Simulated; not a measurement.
# ZnHOF (Pnma): converging the G0W0 gap, part 2 of 2

Wanted: a G0W0 gap for ZnHOF (Pnma) that is converged in bands and cutoff, or an estimate of the limit.

G0W0 on PBE, plane waves, PAW; PAW set soft_1. Known limits of the many-body steps: not at the basis limit; d shell near the gap, gap tends to lie low; coarse k mesh.

So far. Step 4 (690 empty bands, screening to 160 eV): Against the run with 2×4×4 mesh, 320 empty bands, screening to 96 eV, PAW set soft_1 files, the gap moves by +0.07 eV.

## (5) Changing the k mesh: 2×4×2 mesh, 320 empty bands, screening to 96 eV, PAW set soft_1 files

A second mesh at equal bands and cutoff isolates the sampling error. Bands and cutoff differ from the step before, so it is read against an earlier run that matches them.

The input, input.yaml:

```yaml
crystal:
  lattice:
    - [10.228, 0.0, 0.0]
    - [0.0, 3.1125, 0.0]
    - [0.0, 0.0, 4.7165]
  atoms:
    - { symbol: Zn, position: [0.1282184739, 0.75, 0.524912331] }
    - { symbol: Zn, position: [0.3717815261, 0.25, 0.024912331] }
    - { symbol: Zn, position: [0.6282184739, 0.75, 0.975087669] }
    - { symbol: Zn, position: [0.8717815261, 0.25, 0.475087669] }
    - { symbol: H, position: [0.9141167078, 0.75, 0.9037693427] }
    - { symbol: H, position: [0.5858832922, 0.25, 0.4037693427] }
    - { symbol: H, position: [0.4141167078, 0.75, 0.5962306573] }
    - { symbol: H, position: [0.0858832922, 0.25, 0.0962306573] }
    - { symbol: O, position: [0.4418459365, 0.75, 0.795157278] }
    - { symbol: O, position: [0.0581540635, 0.25, 0.295157278] }
    - { symbol: O, position: [0.9418459365, 0.75, 0.704842722] }
    - { symbol: O, position: [0.5581540635, 0.25, 0.204842722] }
    - { symbol: F, position: [0.1935687898, 0.25, 0.8019459431] }
    - { symbol: F, position: [0.3064312102, 0.75, 0.3019459431] }
    - { symbol: F, position: [0.6935687898, 0.25, 0.6980540569] }
    - { symbol: F, position: [0.8064312102, 0.75, 0.1980540569] }
kpoints:
  mp_grid: { grid: [2, 4, 2] }
hamiltonian:
  xc: pbe
  pseudopotentials: { kind: paw, paw: { folder: soft_1 } }
scf:
  occupations: { method: fixed }
gw:
  n_empty_bands: 320
  ecut_chi: 96
  qp_bands: [v4, c4]
  qp_kpoints: band_edges
  screening: { model: contour_deformation }
```

Command:

```bash
dft run input.yaml --threads 2 --pin off --max-ram 92160MiB --backend cuda --events-out ev --progress --plain --runs-dir out --devices 1 --max-vram 13GiB
```

Numbers of over 12 decimals in the logs are rounded to 6 here.

Output:

```text
GPUs: using 1 of 1 available (devices: 1).
[...]
GPU FFT provider: cuFFT
GPU libraries: cuBLAS 13.8.2, cuFFT 12.4.0, cuSOLVER 12.3.4
Crystal: 16 atoms, lattice volume = 150.148 Å³
Basis set: ecut = 420 eV, 2935 PW (Γ)
Bands: 68, of which v1, the nominal top of the filled ones, is band 52 counted from 1 (51 counted from 0)
Symmetry: 8 space group operations
[...]
k-points: 12 of 16
[...]
0    56     12.1431   -10.3579    -4.1673   -16.1192  0.8227    13.7690    13.7371  root
[...]
11    53     11.9618   -11.3199    -4.2256   -17.3100  0.8221    13.7663    13.7263  root
    11    54     11.9618   -11.3199    -4.2256   -17.3100  0.8221    13.7663    13.7263  root
    11    55     11.9618   -11.3199    -4.2256   -17.3100  0.8221    13.7663    13.7263  root
    11    56     11.9618   -11.3199    -4.2256   -17.3100  0.8221    13.7663    13.7263  root
[key lines of the parts left out:]
SCF converged after 11 iterations
Free energy (F): -18847.359979 eV
Fermi energy:    4.681566 eV
```

Run time: 15 s. Hardware: 1 × NVIDIA H100 80GB HBM3 (shared by 6 runs) with 2 threads of AMD EPYC 7R13 (Zen 3), shared host; peak memory 1.5 GiB; 22 s of CPU time.

Numbers from this step:

* bands summed: 372
* RPA ε∞ on this mesh (eigenvalues): 2.751, 2.906, 2.971
* plane waves in the screening matrix: 335
* G0W0 gap on the mesh: 5.233 eV
* k of the valence top: 0, 0, 0
* k of the conduction bottom: 0, 0, 0
* starting gap on the mesh: 2.727 eV
* least direct G0W0 gap on the computed points: 5.233 eV

Against the run with 2×4×4 mesh, 320 empty bands, screening to 96 eV, PAW set soft_1 files, the gap moves by −0.004 eV.

## (6) Changing the frequency model: 2×4×4 mesh, 320 empty bands, screening to 96 eV, plasmon pole, PAW set soft_1 files

A plasmon pole stands in for the full frequency dependence of the screening; this run shows what that costs in accuracy.

Changes to input.yaml since step 5:

```diff
@@ -23,3 +23,3 @@
 kpoints:
-  mp_grid: { grid: [2, 4, 2] }
+  mp_grid: { grid: [2, 4, 4] }
 hamiltonian:
@@ -34,2 +34,2 @@
   qp_kpoints: band_edges
-  screening: { model: contour_deformation }
+  screening: { model: godby_needs }
```

Output:

```text
GPUs: using 1 of 1 available (devices: 1).
[...]
GPU FFT provider: cuFFT
GPU libraries: cuBLAS 13.8.2, cuFFT 12.4.0, cuSOLVER 12.3.4
Crystal: 16 atoms, lattice volume = 150.148 Å³
Basis set: ecut = 420 eV, 2935 PW (Γ)
Bands: 68, of which v1, the nominal top of the filled ones, is band 52 counted from 1 (51 counted from 0)
Symmetry: 8 space group operations
[...]
k-points: 18 of 32
[...]
0    56     12.1429   -10.3577    -4.0793   -16.1192  0.8472    13.8362    13.8251  root
[...]
17    53     11.9615   -11.3272    -4.1216   -17.3098  0.8432    13.8317    13.8225  root
    17    54     11.9615   -11.3272    -4.1216   -17.3098  0.8432    13.8317    13.8225  root
    17    55     11.9615   -11.3272    -4.1216   -17.3098  0.8432    13.8317    13.8225  root
    17    56     11.9615   -11.3272    -4.1216   -17.3098  0.8432    13.8317    13.8225  root
[key lines of the parts left out:]
SCF converged after 11 iterations
Free energy (F): -18847.363648 eV
Fermi energy:    4.682211 eV
```

Run time: 28 s. Hardware: 1 × NVIDIA H100 80GB HBM3 (shared by 6 runs) with 2 threads; peak memory 1.9 GiB.

Numbers from this step:

* bands summed: 372
* plasmon-pole fit frequency: 30.90 eV
* RPA ε∞ on this mesh (eigenvalues): 2.724, 2.899, 2.952
* plane waves in the screening matrix: 335
* G0W0 gap on the mesh: 5.261 eV
* k of the valence top: 0, 0, 0
* k of the conduction bottom: 0, 0, 0
* starting gap on the mesh: 2.726 eV
* least direct G0W0 gap on the computed points: 5.261 eV

Against the run with 2×4×4 mesh, 320 empty bands, screening to 96 eV, PAW set soft_1 files, the gap moves by +0.02 eV.

## (7) Changing the files: 2×4×4 mesh, 320 empty bands, screening to 96 eV, hard PAW files

Other atomic data (hard PAW) test the pseudisation: the cutoff goes from 420 to 1050 eV and the valence electrons from 104 to 136, which opens shells that were frozen.

This step: G0W0 on PBE, plane waves, PAW.

Changes to input.yaml since step 6:

```diff
@@ -26,3 +26,3 @@
   xc: pbe
-  pseudopotentials: { kind: paw, paw: { folder: soft_1 } }
+  pseudopotentials: { kind: paw, source: dft }
 scf:
@@ -34,2 +34,2 @@
   qp_kpoints: band_edges
-  screening: { model: godby_needs }
+  screening: { model: contour_deformation }
```

Output:

```text
GPUs: using 1 of 1 available (devices: 1).
[...]
GPU FFT provider: cuFFT
GPU libraries: cuBLAS 13.8.2, cuFFT 12.4.0, cuSOLVER 12.3.4
Crystal: 16 atoms, lattice volume = 150.148 Å³
Basis set: ecut = 1050 eV, 11615 PW (Γ)
Bands: 84, of which v1, the nominal top of the filled ones, is band 68 counted from 1 (67 counted from 0)
Symmetry: 8 space group operations
[...]
k-points: 18 of 32
[...]
0    72     13.3158   -10.2801    -4.1691   -16.0237  0.8243    14.9213    14.8903  root
[...]
17    69     13.1362   -11.2740    -4.2233   -17.2395  0.8231    14.9153    14.8783  root
    17    70     13.1362   -11.2740    -4.2233   -17.2395  0.8231    14.9153    14.8783  root
    17    71     13.1362   -11.2740    -4.2233   -17.2395  0.8231    14.9153    14.8783  root
    17    72     13.1362   -11.2740    -4.2233   -17.2395  0.8231    14.9153    14.8783  root
[key lines of the parts left out:]
SCF converged after 11 iterations
Free energy (F): -35503.837619 eV
Fermi energy:    5.831576 eV
```

It took 38 s on 1 × NVIDIA H100 80GB HBM3 (shared by 6 runs) with 2 threads; peak memory 3 GiB.

Numbers from this step:

* bands summed: 388
* RPA ε∞ on this mesh (eigenvalues): 2.723, 2.898, 2.952
* plane waves in the screening matrix: 335
* G0W0 gap on the mesh: 5.204 eV
* k of the valence top: 0, 0, 0
* k of the conduction bottom: 0, 0, 0
* starting gap on the mesh: 2.742 eV
* least direct G0W0 gap on the computed points: 5.204 eV

Against the run with 2×4×4 mesh, 320 empty bands, screening to 96 eV, PAW set soft_1 files, the gap moves by −0.03 eV.

## (8) Convergence and cost

Times are wall times on 1 × NVIDIA H100 80GB HBM3 (shared by 6 runs) with 2 threads of AMD EPYC 7R13 (Zen 3), shared host, good to a factor of about two.

| mesh | files | frequency | bands summed | cutoff (eV) | start (eV) | G0W0 (eV) | time | host memory (GiB) |
| --- | --- | --- | --- | --- | --- | --- | --- | --- |
| 2×4×4 | PAW set soft_1 | contour deformation | 165 | 48 | 2.726 | 5.574 | 12 s | 1.3 |
| 2×4×4 | PAW set soft_1 | contour deformation | 372 | 96 | 2.726 | 5.238 | 19 s | 1.8 |
| 2×4×4 | PAW set soft_1 | contour deformation | 742 | 160 | 2.726 | 5.310 | 48 s | 3.2 |
| 2×4×2 | PAW set soft_1 | contour deformation | 372 | 96 | 2.727 | 5.233 | 15 s | 1.5 |
| 2×4×4 | PAW set soft_1 | plasmon pole | 372 | 96 | 2.726 | 5.261 | 28 s | 1.9 |
| 2×4×4 | hard PAW | contour deformation | 388 | 96 | 2.742 | 5.204 | 38 s | 3.0 |

How the two edges are built up, in eV (the quasiparticle level is the starting level plus Σx plus Σc less Vxc):

| run | edge | start | Σx | Σc | Vxc | Z | QP |
| --- | --- | --- | --- | --- | --- | --- | --- |
| 165 bands | valence top | 4.68 | -33.40 | 5.17 | -26.58 | 0.79 | 3.03 |
| 165 bands | conduction bottom | 7.41 | -9.54 | -3.36 | -14.09 | 0.85 | 8.60 |
| 372 bands | valence top | 4.68 | -33.40 | 5.34 | -26.58 | 0.78 | 3.19 |
| 372 bands | conduction bottom | 7.41 | -9.54 | -3.53 | -14.09 | 0.85 | 8.43 |
| 742 bands | valence top | 4.68 | -33.40 | 5.21 | -26.58 | 0.78 | 3.07 |
| 742 bands | conduction bottom | 7.41 | -9.54 | -3.58 | -14.09 | 0.85 | 8.38 |

## (9) Summary of results

* 165 bands, 48 eV: 5.574 eV
* 372 bands, 96 eV: 5.238 eV
* 742 bands, 160 eV: 5.310 eV
* mesh and start: 2×4×4, PBE

What this shows: From 165 to 742 bands the gap moves by −0.26 eV while the time grows 3.8-fold. Σc changes by +0.04 eV at the valence top and −0.22 eV at the conduction bottom, so the conduction edge carries most of the change. The gap turns back along the series, so no limit is drawn from it. On the 2×4×2 mesh in place of 2×4×4 the gap differs by −0.004 eV, of which +0.001 eV is already in the start. The plasmon-pole model gives +0.02 eV against contour deformation, 1 % of the correction, and saved no time in this program. Hard PAW files move the gap by −0.03 eV at equal bands and cutoff, +0.02 eV of it in the start. The 2×4×4 mesh is coarse for this cell (its supercell is 12 Å along the shortest edge). The RPA ε∞ on it, from the PBE start, is 2.71, 2.89 and 2.94; such meshes misread the long-range screening, most where the gap is narrow. A d shell, filled or nearly so, lies near the gap. One-shot GW converges very slowly in bands there, not always from below, and on a semilocal start the gap tends to come out low; starts rich in exact exchange can overshoot instead.

[Paths, hosts, dates, memory and timing lines, banners, echoed tables and standing remarks are left out of the program output.]

[Logs are printed without paths, hosts, clocks, repeated set-up lines and the standing remarks that a program may print on its own settings, such as how far it seeks lower states.]

[Runs of the session that timed out or met a known fault of the program may be left out.]

[Cells called generated may have been cut or substituted from an entry of the Crystallography Open Database or the Materials Project.]

[Hosts, paths, dates, database ids (printed as entryN), source tags and the programs' standing remarks are cut or masked in the printed files.]
